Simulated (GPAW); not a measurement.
## Bands by layer and vacuum level of monolayer ZrS3

Aim: the bands that angle-resolved photoemission would see on monolayer ZrS3, and the vacuum level.

Method: DFT, PBEsol, PAW datasets of GPAW, plane waves, scalar-relativistic, in GPAW 26.7.0.

## 1. Starting point

The structure is monoclinic, space group P2_1/m (No. 11). Conventional cell: a = 5.178 Å, b = 3.652 Å, c = 9.198 Å, α = 90.00°, β = 97.42°, γ = 90.00°. Zr has 8 S at 2.61 to 2.74 Å nearest. Nearest to S lie 1 S at 2.06 Å and 2 Zr at 2.62 Å. Nearest to S lie 4 Zr at 2.61 to 2.74 Å. Nearest to S lie 1 S at 2.06 Å and 2 Zr at 2.62 Å. Farther neighbours and most contacts between anions are not listed.

As a file:

```
Zr S
1.0
     5.17848    0.00000    0.00000
     0.00000    3.65162    0.00000
    -1.18822    0.00000    9.12082
Zr S
2 6
Direct
  0.71524 0.25000 0.34821
  0.28476 0.75000 0.65179
  0.47662 0.75000 0.17619
  0.52338 0.25000 0.82381
  0.76214 0.75000 0.55279
  0.23786 0.25000 0.44721
  0.12574 0.25000 0.82409
  0.87426 0.75000 0.17591
```

## 2. The crystal that the slab is cut from

The crystal itself, as given and without relaxation, is the reference for what the surface changes.

Input file run.py:

```python
import json
import numpy as np
from ase import Atoms
from ase.parallel import paropen
from gpaw import GPAW, PW, FermiDirac, Mixer, MixerDif, setup_paths

setup_paths.insert(0, '.')
atoms = Atoms(['Zr', 'Zr', 'S', 'S', 'S', 'S', 'S', 'S'],
              cell=[[5.178484, 0.0, 0.0], [0.0, 3.651625, 0.0], [-1.188218, 0.0, 9.120816]],
              scaled_positions=[[0.715242, 0.25, 0.348213], [0.284758, 0.75, 0.651787], [0.476616, 0.75, 0.176187], [0.523384, 0.25, 0.823813], [0.762136, 0.75, 0.552794], [0.237864, 0.25, 0.447206], [0.125736, 0.25, 0.824094], [0.874264, 0.75, 0.175906]],
              pbc=(True, True, True))
params = dict(mode=PW(420),
              xc='PBEsol',
              kpts={'size': (6, 6, 4), 'gamma': True},
              occupations=FermiDirac(0.02),
              nbands=-4,
              maxiter=200,
              txt='gs.txt')
atoms.calc = calc = GPAW(**params)
atoms.get_potential_energy()
ef = calc.get_fermi_level()
nk, ns = len(calc.get_ibz_k_points()), calc.get_number_of_spins()
out = dict(free=atoms.get_potential_energy(force_consistent=True), ef=ef, nel=calc.get_number_of_electrons(), cell=atoms.cell[:], frac=atoms.get_scaled_positions(wrap=False),
           eig=[[calc.get_eigenvalues(k, s) for k in range(nk)] for s in range(ns)], forces=atoms.get_forces(apply_constraint=False))
with paropen('out.json', 'w') as f:
    json.dump(out, f, default=lambda a: a.tolist())
```

Command:

```
$ gpaw-setup -f PBEsol Zr > setup.log
$ gpaw-setup -f PBEsol S > setup.log
$ OMP_NUM_THREADS=1 mpirun -n 4 gpaw python run.py > run.log
```

Numbers of over 12 decimals in the logs are rounded to 6 here.

What it wrote:

```text
__  _  _
 | _ |_)|_||  |
 |__||  | ||/\| - 26.7.0

units:  Angstrom and eV
cores:  4
OpenMP: True

Versions:

Paths:

Git-hashes:

OMP_NUM_THREADS: 1

Environment variables:
  GPAW_CPUPY:          False
  GPAW_DEBUG:          False
  GPAW_MPI_BACKEND:    cgpaw
  GPAW_MPI_OPTIONS:    None
  GPAW_NO_C_EXTENSION: False
  GPAW_NO_GPU_MPI:     False
  GPAW_TRACE:          False
  GPAW_USE_GPUS:       False

Input parameters:
  mode=PW(ecut=420.0),
  kpts=MonkhorstPack(size=(6, 6, 4), gamma=True),
  maxiter=200,
  nbands=-4,
  occupations=Occupations(name='fermi-dirac', width=0.02, fixmagmom=False),
  xc=XC(name='PBEsol')

Diagonalizing LCAO Hamiltonian
Converting LCAO to pw mode

       S    S
           Zr
                 S

          S
                Zr
               S    S

Atoms  # Å, Bohr magnetons
|   | symbol |         x |        y |        z |    initial magnetic moments |
|---|--------|-----------|----------|----------|-----------------------------|
| 0 |     Zr |  3.290116 | 0.912906 | 3.175987 | ( 0.0000,  0.0000,  0.0000) |
| 1 |     Zr |  0.700150 | 2.738719 | 5.944829 | ( 0.0000,  0.0000,  0.0000) |
| 2 |      S |  2.258800 | 2.738719 | 1.606969 | ( 0.0000,  0.0000,  0.0000) |
| 3 |      S |  1.731466 | 0.912906 | 7.513847 | ( 0.0000,  0.0000,  0.0000) |
| 4 |      S |  3.289869 | 2.738719 | 5.041932 | ( 0.0000,  0.0000,  0.0000) |
| 5 |      S |  0.700397 | 0.912906 | 4.078884 | ( 0.0000,  0.0000,  0.0000) |
| 6 |      S | -0.328081 | 0.912906 | 7.516410 | ( 0.0000,  0.0000,  0.0000) |
| 7 |      S |  4.318347 | 2.738719 | 1.604406 | ( 0.0000,  0.0000,  0.0000) |

Unit cell  # Å
| periodic |         x |        y |        z |  lengths |    angles |
|----------|-----------|----------|----------|----------|-----------|
|      yes |  5.178484 | 0.000000 | 0.000000 | 5.178484 | 90.000000 |
|      yes |  0.000000 | 3.651625 | 0.000000 | 3.651625 | 97.422429 |
|      yes | -1.188218 | 0.000000 | 9.120816 | 9.197888 | 90.000000 |

Number of symmetries: 2
Symmetry operations  # r_c * U_cc + t_c -> r_c
|   | kind |            matrix            |
|---|------|------------------------------|
| 0 |  E   |  1, 0, 0,  0, 1, 0,  0, 0, 1 |
| 1 |  i   | -1, 0, 0,  0,-1, 0,  0, 0,-1 |

BZ-sampling:
  Number of BZ points: 144
  Number of IBZ points: 76

  Monkhorst-Pack size: [6, 6, 4]
  Monkhorst-Pack shift: [0.083333, 0.083333, 0.125]

K-points  # in reciprocal-cell coordinates
|     |                                coordinates |     weight |
|-----|--------------------------------------------|------------|
|   0 | (  0.00000000,   0.00000000,   0.00000000) | 0.00694444 |
|   1 | (  0.00000000,   0.00000000,   0.25000000) | 0.01388889 |
|   2 | (  0.00000000,   0.00000000,   0.50000000) | 0.00694444 |
|   3 | (  0.00000000,   0.16666667,  -0.25000000) | 0.01388889 |
|   4 | (  0.00000000,   0.16666667,   0.00000000) | 0.01388889 |
|   5 | (  0.00000000,   0.16666667,   0.25000000) | 0.01388889 |
|   6 | (  0.00000000,   0.16666667,   0.50000000) | 0.01388889 |
|   7 | (  0.00000000,   0.33333333,  -0.25000000) | 0.01388889 |
|   8 | (  0.00000000,   0.33333333,   0.00000000) | 0.01388889 |
|   9 | (  0.00000000,   0.33333333,   0.25000000) | 0.01388889 |
| ... |                                            |            |
|  75 | (  0.50000000,   0.50000000,   0.50000000) | 0.00694444 |

Plane wave coefficients: 3392
Cutoff: 420.0 eV

Spin-components: 1 (collinear spins)
Bands:           34
Projectors:      42
Spin-degeneracy: 2
Datatype:        complex128

  Storage: CPU
  Wave functions: 140_114_816 bytes (35_028_704 per core)
  Projectors: 115_388_672 bytes (28_847_168 per core)

Parallelization:
  kpt:    4
  domain: 1
  band:   1

Density:
  Valence electrons: 60.0
  Components: 1
  Grid points: [25 18 45]
  Charge: 0.0  # |e|

Potential:
  Grid points: [25 18 45]

species:
  Zr:
    name:    Zirconium
    Z:       40.0
    valence: 12
    core:    28
    charge:  0.0  # [|e|]
    compensation charges:
      type: gauss
      rc: 0.40  # [Å]
      lmax: 2
    cutoffs:
      filter: 2.39  # [Å]
      core: 1.59  # [Å]
    projectors
    | kind |    occ | energy [eV] | rcut [Å] |
    |------|--------|-------------|----------|
    |   4s |  2.000 |     -54.429 |    1.323 |
    |   5s |  2.000 |      -4.463 |    1.323 |
    |   4p |  6.000 |     -32.434 |    1.334 |
    |   5p |  0.000 |      -1.454 |    1.334 |
    |   4d |  2.000 |      -3.613 |    1.244 |
    |    d |        |      23.598 |    1.244 |

    Using partial waves for Zr as LCAO basis

  S:
    name:    Sulfur
    Z:       16.0
    valence: 6
    core:    10
    charge:  0.0  # [|e|]
    compensation charges:
      type: gauss
      rc: 0.24  # [Å]
      lmax: 2
    cutoffs:
      filter: 1.77  # [Å]
      core: 1.66  # [Å]
    projectors
    | kind |    occ | energy [eV] | rcut [Å] |
    |------|--------|-------------|----------|
    |   3s |  2.000 |     -17.192 |    0.974 |
    |   3p |  4.000 |      -6.978 |    0.979 |
    |    s |        |      10.020 |    0.974 |
    |    p |        |      20.234 |    0.979 |
    |    d |        |       0.000 |    0.900 |

    Using partial waves for S as LCAO basis

Reference energy: -260716.897740  # eV

eigensolver:
  PPCG
  Converge bands: occupied
  niter=2

density mixing:
  MSR1-Mixer
  Pratt-step length: 0.05
  Maximum mixing coefficient: 0.75
  Old densities: 10
  SVD Regularization: 0.005
  Good broyden scale: 1.0
  Trust region scale: 1.0
  Backstep threshold: 4.0
  History deletion threshold: 6.0
  Fourier metric: weight=20.0, sigma=0.015

occupation numbers:
  Fermi-Dirac:
    width: 0.0200  # eV

poisson solver:
  ecut: 3360.0  # eV

xc functional:
  name: PBEsol with 2 nearest neighbor stencil

Initialization done in: 3.958 s

convergence criteria:
- Maximum [total energy] change in last 3 cyles: 0.0005 eV / valence electron
- Maximum integral of absolute [dens]ity change: 0.0001 electrons / valence electron
- Maximum integral of absolute [eigenst]ate change: 4e-08 eV^2 / valence electron
maximum number of iterations: 200

SCF iterations
|iter     |     time |      energy | eigst |  dens |
|---------|----------|-------------|-------|-------|
|iter:   1|       0s |  -53.276051 | +0.36 |       |
|iter:   2|       4s |  -53.152312 | -1.23 | -1.09 |
|iter:   3|       8s |  -52.444108 | -0.84 | -1.14 |
|iter:   4|      12s |  -52.402347 | -0.75 | -1.50 |
|iter:   5|      15s |  -52.211819 | -1.40 | -1.61 |
|iter:   6|      19s |  -52.216219 | -2.42 | -2.01 |
|iter:   7|      22s |  -52.214474c| -3.43 | -2.41 |
|iter:   8|      26s |  -52.214459c| -3.73 | -2.92 |
|iter:   9|      30s |  -52.214365c| -4.98 | -3.29 |
|iter:  10|      34s |  -52.214358c| -5.26 | -3.71 |
|iter:  11|      37s |  -52.214357c| -6.55 | -4.18c|
|iter:  12|      41s |  -52.214357c| -7.12 | -4.61c|
|iter:  13|      43s |  -52.214357c| -7.73c| -5.15c|

Converged in 13 steps
SCF loop duration: 45.997 s (3.538 s/step)
Energy contributions relative to reference atoms: (reference = -260716.897740)

Energy contributions:
  Kinetic:          35.176563
  Coulomb:         -41.128431
  Zero:              0.627048
  External:          0.000000
  Xc:              -46.889536
  Entropy:          -0.000000
  Spinorbit:         0.000000
  ----------------------------
  Free energy:     -52.214357
  Extrapolated:    -52.214357

dipole moment: (0.000003, 0.000003, 0.000007)  # |e|*Ang

Fermi level: 5.604
Eigenvalues  # (at kpt = [0.000, 0.000, 0.000])
| band index |      eig [eV] | occ [0-2] |
|------------|---------------|-----------|
|          0 |       -43.336 |     2.000 |
|        ... |               |           |
|         22 |         3.284 |     2.000 |
|         23 |         4.200 |     2.000 |
|         24 |         4.732 |     2.000 |
|         25 |         4.735 |     2.000 |
|         26 |         4.785 |     2.000 |
|         27 |         4.864 |     2.000 |
|         28 |         5.072 |     2.000 |
|         29 |         5.168 |     2.000 |
|         30 |         6.317 |     0.000 |
|         31 |         6.712 |     0.000 |
|         32 |         8.519 |     0.000 |
|         33 |         8.610 |     0.000 |

Gap: 1.049 eV
Transition (v -> c):
  (s=0, k=23, n=29, [0.17, 0.00, 0.00]) -> (s=0, k=2, n=30, [0.00, 0.00, 0.50])
Direct/indirect transitions are different
Direct gap: 1.093 eV
Transition at: (s=0, k=2, n=29, [0.00, 0.00, 0.50])

Forces  # eV/Ang
|        x |        y |        z |
|----------|----------|----------|
|  0.00274 |  0.00000 |  0.04414 |  # Zr   0
| -0.00274 | -0.00000 | -0.04414 |  # Zr   1
| -0.26878 |  0.00000 |  0.19061 |  # S    2
|  0.26878 | -0.00000 | -0.19061 |  # S    3
| -0.00031 | -0.00000 | -0.01641 |  # S    4
|  0.00031 |  0.00000 |  0.01641 |  # S    5
| -0.26779 |  0.00000 | -0.20298 |  # S    6
|  0.26779 | -0.00000 |  0.20298 |  # S    7

Force computation time: 0.413  # s
```

The job ended after 53 s (4 MPI ranks of Intel Xeon 6975P-C (Granite Rapids), shared host).

A gap read on the k-mesh alone can miss the band edges.

Numbers from this step:

```
free energy       : -52.2144 eV
Fermi energy      : 5.604 eV
gap on the k-mesh : 1.049 eV
```

At this level the gap is 1.05 eV on the k-mesh of the self-consistent run, which can miss the band edges.

(Continued in part 2 of 4.)

[Logs are printed without paths, hosts, clocks, repeated set-up lines and the standing remarks that a program may print on its own settings, such as how far it seeks lower states.]

[Hosts, paths, dates, database ids (printed as entryN), source tags and the programs' standing remarks are cut or masked in the printed files.]

[Maps of the electrostatic potential energy from the unnamed code leave out the sawtooth potential of an applied field or a dipole correction, so their vacuum need not be flat; work functions include it.]
